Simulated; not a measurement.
# LiF (Fm-3m): Sc_Li, q = +1, part 2 of 2

One charge state (+1) of a substitutional impurity in LiF (Fm-3m), run in a cell of 54 host atoms with 1 Li taken out and 1 Sc put in.

Plane-wave PAW DFT, PBEsol; relaxation and single points of a defect supercell at fixed charge in a uniform background.

So far: Set-up; Geometry, PBEsol.

### 3. Levels and charges at this geometry

Level of this step: plane-wave PAW DFT, PBEsol; single point of a charged defect supercell on the structure relaxed with PBEsol; PAW set soft_1.

The relaxed structure is kept and the sampling changed to a 2×2×2 shifted mesh. This run also reports how far each state near the gap is spread, and the spin density at the nuclei.

The sampling is now a 2×2×2 shifted mesh.

Contents of qp1_M1.point/input.yaml:

```yaml
crystal:
  checkpoint: "../qp1_M1.relax.run"
  host: checkpoint
total_charge: 1
basis:
  ecutwfc: 420
  xc_grid: 2
hamiltonian:
  xc: pbesol
  pseudopotentials: { kind: paw, paw: { folder: soft_1 }, xc_functional: pbe }
kpoints:
  mp_grid: { grid: [2, 2, 2], shift: [0.5, 0.5, 0.5] }
magnetization:
  spin_polarized: true
  initial_magnetization: 1
  spin_locking: { lock_magnetization: hard }
scf:
  occupations: { method: fermi_dirac, width: 0.01 }
  max_iter: 100
output:
  forces: true
  eigenvalues: true
  charged_corrections:
    epsilon: 2.09
    static_epsilon: 9.46
    defect_position: [0.666667, 0.666667, 0.333333]
  eigenstates: { localisation: true }
  populations: true
  efg: {}
checkpoint:
  read: "../qp1_M1.relax.run"
  write: "../qp1_M1.point.run"
  compress: false
  write_wavefunctions: false
  write_every: 100000
```

Run with:

```console
dft run input.yaml --threads 4 --pin off --max-ram 7536MiB --backend cpu --events-out ev --progress --plain --runs-dir out
```

Numbers of over 12 decimals in the logs are rounded to 6 here.

Log:

```text
[...]
crystal.checkpoint: the structure is that of <dir>, a `relax` run, at its step 8: its result, under pbesol at a charge of 1 e; 54 atoms read, 1 with a starting moment; crystal.structure_sha256 for this input is
[...]
Crystal: 54 atoms, lattice volume = 434.138 Å³
Basis set: ecut = 420 eV, 8441 PW (Γ), exchange–correlation on 120×120×120 points (8 copies of the dense FFT grid, shifted against one another)
Bands: 193, of which v1, the nominal top of the filled ones, is band 139 counted from 1 (138 counted from 0)
Symmetry: 1 space group operations
[...]
k-points: 4 of 8 (time reversal used)
[...]
Stability of the state it starts from, as read at its close in the collinear treatment: not read negative (Ritz values of 1 − χ₀K, real part plus size of imaginary part, from 0.39 to 0.41, by its mixing steps under no symmetry); [...]
Starting moments: Σ|m| = 1 μB on 1 of 54 sites; this step starts from the density that it was given
[...]
iter 1 solved again at ethr=8.07e-7 eV; its pass at ethr=3.10e-3 eV (dr2=2.24e-3 eV) is discarded
[...]
SCF iter   7: F=-29089.981330 eV  HF=-29089.981330 eV  |F-HF|=2.33e-8  |Δ(HF+E_count)|=   1.98e-8  Δρ=2.55e-6 (↑2.55e-6 ↓2.52e-6)  dr2=8.79e-8  dr2_m=5.71e-10  M=1.000 μB ∫|m|=1.063 μB  ethr=3.61e-11  ⟨swp⟩=8.9  Hψ=6945  notcnv=0
SCF 1 converged in 7 iterations: F = -29089.981330 eV  dr2 = 8.79e-8
[...]
SCF converged after 7 iterations
[...]
Magnetization: 1.0000 μB (139.0000 up, 138.0000 down)
Absolute magnetization: 1.0568 μB (∫|ρ↑−ρ↓|, with the PAW one-centre terms)
[...]
Per-site moments (μB) at R_I (Å): [(-2.6087657970419806e-5, 0.814053), (0.000188658, 0.801369), (4.041604527061403e-5, 0.824810), [... 51 left out ...]
Free energy (F): -29089.981330 eV
[...]
Internal energy: -29089.981330 eV  (E = F + TS)
E sigma→0 (E₀):  -29089.981330 eV
Entropy (-TS):   -0.000000 eV (-0.000 meV/atom)
Fermi energy:    9.267667 (↑ 9.267667, ↓ 5.644578) eV
[...]
--- Forces (eV/Å), atoms counted from 1 ---
  atom   1  Li     0.00005159     0.00002227    -0.00490346
  atom   2  F     -0.00125384    -0.00234711     0.00007099
  [... 6 atoms left out ...]
  atom   9  Li     0.00222365    -0.00088102    -0.00122390
  [... 18 atoms left out ...]
  atom  28  F     -0.01525431    -0.01829696    -0.01462367
  [... 3 atoms left out ...]
  atom  32  F     -0.00575879    -0.01852817    -0.01619438
  [... 1 atom left out ...]
  atom  34  F      0.01444288     0.00566803     0.01246444
  [... 9 atoms left out ...]
  atom  44  F     -0.01447178    -0.00471084    -0.01219981
  [... 1 atom left out ...]
  atom  46  F      0.00605725     0.01933374     0.01652008
  [... 2 atoms left out ...]
  atom  49  Li    -0.00045573    -0.00100676     0.00772660
  atom  50  F      0.01513571     0.01902921     0.01451996
  atom  51  Sc    -0.00070802     0.00024763    -0.00050797
  [... 1 atom left out ...]
  atom  53  Li     0.00034269     0.00115235    -0.00782780
  [... 1 atom left out ...]
  max |Σ_I F_I| component: 7.63e-7 eV/Å
--- PAW observables at the nuclei: V_zz in 10²¹ V/m², potentials from the cell's mean, atoms counted from 1 ---
  [... 16 lines on atoms farther from the defect left out ...]
  atom   9  Li V_zz =    +0.057875   η = 0.3188   by run symmetry: allowed
            electrostatic potential = -167.245546 V   contact ρ = 93.004547 e/Å³   contact ρ_s (e/Å³): all electrons +0.000307, valence +0.000418
  [... 36 lines on atoms farther from the defect left out ...]
  atom  28  F  V_zz =    +0.353871   η = 0.3407   by run symmetry: allowed
[...]
atom  32  F  V_zz =    -1.997757   η = 0.3754   by run symmetry: allowed
[...]
atom  34  F  V_zz =    -2.001307   η = 0.3761   by run symmetry: allowed
[...]
atom  44  F  V_zz =    -2.000711   η = 0.3760   by run symmetry: allowed
[...]
atom  46  F  V_zz =    -1.997802   η = 0.3753   by run symmetry: allowed
[...]
atom  49  Li V_zz =    +0.055792   η = 0.2010   by run symmetry: allowed
[...]
atom  50  F  V_zz =    +0.353466   η = 0.3474   by run symmetry: allowed
[...]
atom  51  Sc V_zz =    +3.757195   η = 0.1640   by run symmetry: allowed
[...]
atom  53  Li V_zz =    +0.055758   η = 0.2044   by run symmetry: allowed
[...]
--- Charged-cell corrections in eV (Makov–Payne, q = +1.000 e, ε = 2.090 of the electrons, 9.460 with the ions) ---
[...]
E_corr1          = +1.314032  (monopole, q²α_M/2εL)
  F Makov-Payne    = n/a  (the rows are of the electrons' constant alone; dft place-levels tells what screens the charge)
[...]
--- Band table (eV; the first three rows and the last of 8) ---
[...]
[... further k-points left out ...]
--- Löwdin populations: 54 sites ---
  site symbol       q [e]    m [muB]
     0     Li      2.2168     0.0000
     1      F      7.7179    -0.0000
  [... 6 atoms left out ...]
     8     Li      2.2175     0.0008
  [... 18 atoms left out ...]
    27      F      7.5854    -0.0043
  [... 3 atoms left out ...]
    31      F      7.6149     0.0102
  [... 1 atom left out ...]
    33      F      7.6150     0.0102
  [... 9 atoms left out ...]
    43      F      7.6151     0.0102
  [... 1 atom left out ...]
    45      F      7.6149     0.0102
  [... 2 atoms left out ...]
    48     Li      2.2168     0.0012
    49      F      7.5854    -0.0043
    50     Sc     10.1439     0.9410
  [... 1 atom left out ...]
    52     Li      2.2168     0.0012
  [... 1 atom left out ...]
  spilling = 0.005566 (of n_electrons = 277.000000)
```

The job ended after 93 s (4 threads of Arm Neoverse N1, shared host; peak memory 2 GiB).

Under PBEsol at a 2×2×2 shifted mesh the largest force component on this structure is 0.02 eV/Å.

States next to the filling edge at the first k-point, on the run's own zero (eigenstates.tsv). The participation number counts the atoms that a state is spread over, of 54; bands count from 0.

```
spin  band  energy (eV)  occupation  participation  largest share on  share
down   132        1.329        1.00           20.5               F54   0.09
down   133        1.333        1.00           16.3               F54   0.12
down   134        1.362        1.00           21.6               F52   0.07
down   135        1.373        1.00           17.6                F4   0.09
down   136        1.456        1.00           24.5               F48   0.06
down   137        1.459        1.00           23.6                F6   0.06
down   138        9.845        0.00            1.9              Sc51   0.73
down   139        9.848        0.00            1.9              Sc51   0.72
down   140       10.554        0.00            4.4              Sc51   0.46
down   141       10.623        0.00           11.2              Sc51   0.27
down   142       11.739        0.00           41.6              Sc51   0.08
  up   133        1.327        1.00           16.2               F54   0.12
  up   134        1.360        1.00           21.4               F52   0.07
  up   135        1.372        1.00           17.4                F4   0.09
  up   136        1.454        1.00           24.2               F48   0.06
  up   137        1.458        1.00           23.5                F6   0.06
  up   138        9.113        1.00            1.9              Sc51   0.73
  up   139        9.417        0.00            1.9              Sc51   0.73
  up   140        9.429        0.00            1.8              Sc51   0.73
  up   141       10.472        0.00           36.1              Sc51   0.08
  up   142       11.506        0.00            3.5              Sc51   0.53
  up   143       11.739        0.00           23.4              Sc51   0.16
```

Under PBEsol at the first k-point of a 2×2×2 shifted mesh, the highest filled state is spin up, spread over 2 of 54 atoms, and the lowest empty one, 0.30 eV above it, is spin up, spread over 2 of 54 atoms.

Löwdin populations of the atoms near the centre, and their excess over far atoms of the same element, which can also hold differences between inequivalent host sites (the log counts sites from 0):

```csv
atom,distance from the centre (Å),electrons,excess
Sc51,0.00,10.144,-
F50,2.04,7.585,-0.133
F28,2.05,7.585,-0.133
F46,2.12,7.615,-0.103
F44,2.12,7.615,-0.103
F32,2.12,7.615,-0.103
F34,2.12,7.615,-0.103
Li53,2.92,2.217,-0.001
```

The largest moments in the atoms' spheres: Sc51 0.54, F34 0.01, F44 0.01, F46 0.01, F32 0.01, F50 0.00 μB.

Isotropic hyperfine couplings from the contact spin densities (Fermi contact term with core polarisation, no dipolar part), the largest:

```csv
atom,isotope,distance from the centre (Å),contact spin density (e/Å³),A (MHz)
Sc51,45Sc,0.00,-0.765,-123.3
F52,19F,3.45,0.0319,19.9
F26,19F,3.45,0.0319,19.9
F2,19F,4.48,0.0139,8.7
F4,19F,4.48,0.0139,8.7
F34,19F,2.12,-0.0136,-8.5
F44,19F,2.12,-0.0136,-8.5
F46,19F,2.12,-0.0136,-8.5
F32,19F,2.12,-0.0136,-8.4
F54,19F,3.45,0.0113,7.1
```

From the caveats of place-levels on the PBEsol run of this state at a 2×2×2 shifted mesh, each cut to its opening words:

- charge +1 (1 μB): its alignment with the host at atomic sites is doubtful: the cell is too small to show whether the defect's potential has decayed: take a larger one

### 4. What came out

```json
{
 "charge": "+1",
 "total moment": "1.00 μB, locked in the input",
 "energy gained in the first finished relaxation of this state as set up": "1.30 eV, from the randomly displaced start",
 "largest displacement from the ideal sites": "0.12 Å",
 "neighbours of Sc51": "F 2.05, F 2.05, F 2.12, F 2.12, F 2.12, F 2.12 Å",
 "correction by place-levels, image charge and alignment (PBEsol)": "0.77 eV",
 "move of Sc51 off its site": "0.00 Å",
 "highest filled state at the first k-point": "spin up, spread over 2 of 54 atoms",
 "lowest empty state at the first k-point": "0.30 eV above it, spin up, spread over 2 of 54 atoms",
 "largest contact hyperfine coupling": "-123 MHz (45Sc, Sc51)"
}
```

In words: At charge +1 the cell relaxes by 1.30 eV from its start (a figure that depends in part on that start) in its first finished relaxation; after the last one (PBEsol) atoms stand up to 0.12 Å from the ideal sites; at the first k-point the highest filled state is spread over 2 of 54 atoms and the lowest empty one lies 0.30 eV above it. place-levels (PBEsol) holds charge +1 at 1 μB, and puts (+2/+1) at 6.02 eV and (+1/0) at 7.88 eV above the valence top, with a gap of 9.06 eV. The energy fell by 1.303 eV from the randomly displaced start; against the sites as typed, F34 ends farthest off, by 0.12 Å, once the mean shift is taken out. Against a neutral run at the same places, place-levels reads the difference in charge as narrow (1.01 Å where it is widest against the cell, wide from 1.20 Å); the carrier so read can be that of either run. Keep in mind: the images are only 8.5 Å apart; PBEsol makes the gap too small and tends to spread out bound carriers.

[Logs are printed without paths, hosts, clocks, repeated set-up lines and the standing remarks that a program may print on its own settings, such as how far it seeks lower states.]

[Hosts, paths, dates, database ids (printed as entryN), source tags and the programs' standing remarks are cut or masked in the printed files.]

[A defect's name tells the site on which it was built; relaxed atoms can leave that site.]

[For some hosts the program warned that the k-mesh of the response run may be too coarse for force constants and the static dielectric constant; such warnings are not shown here.]
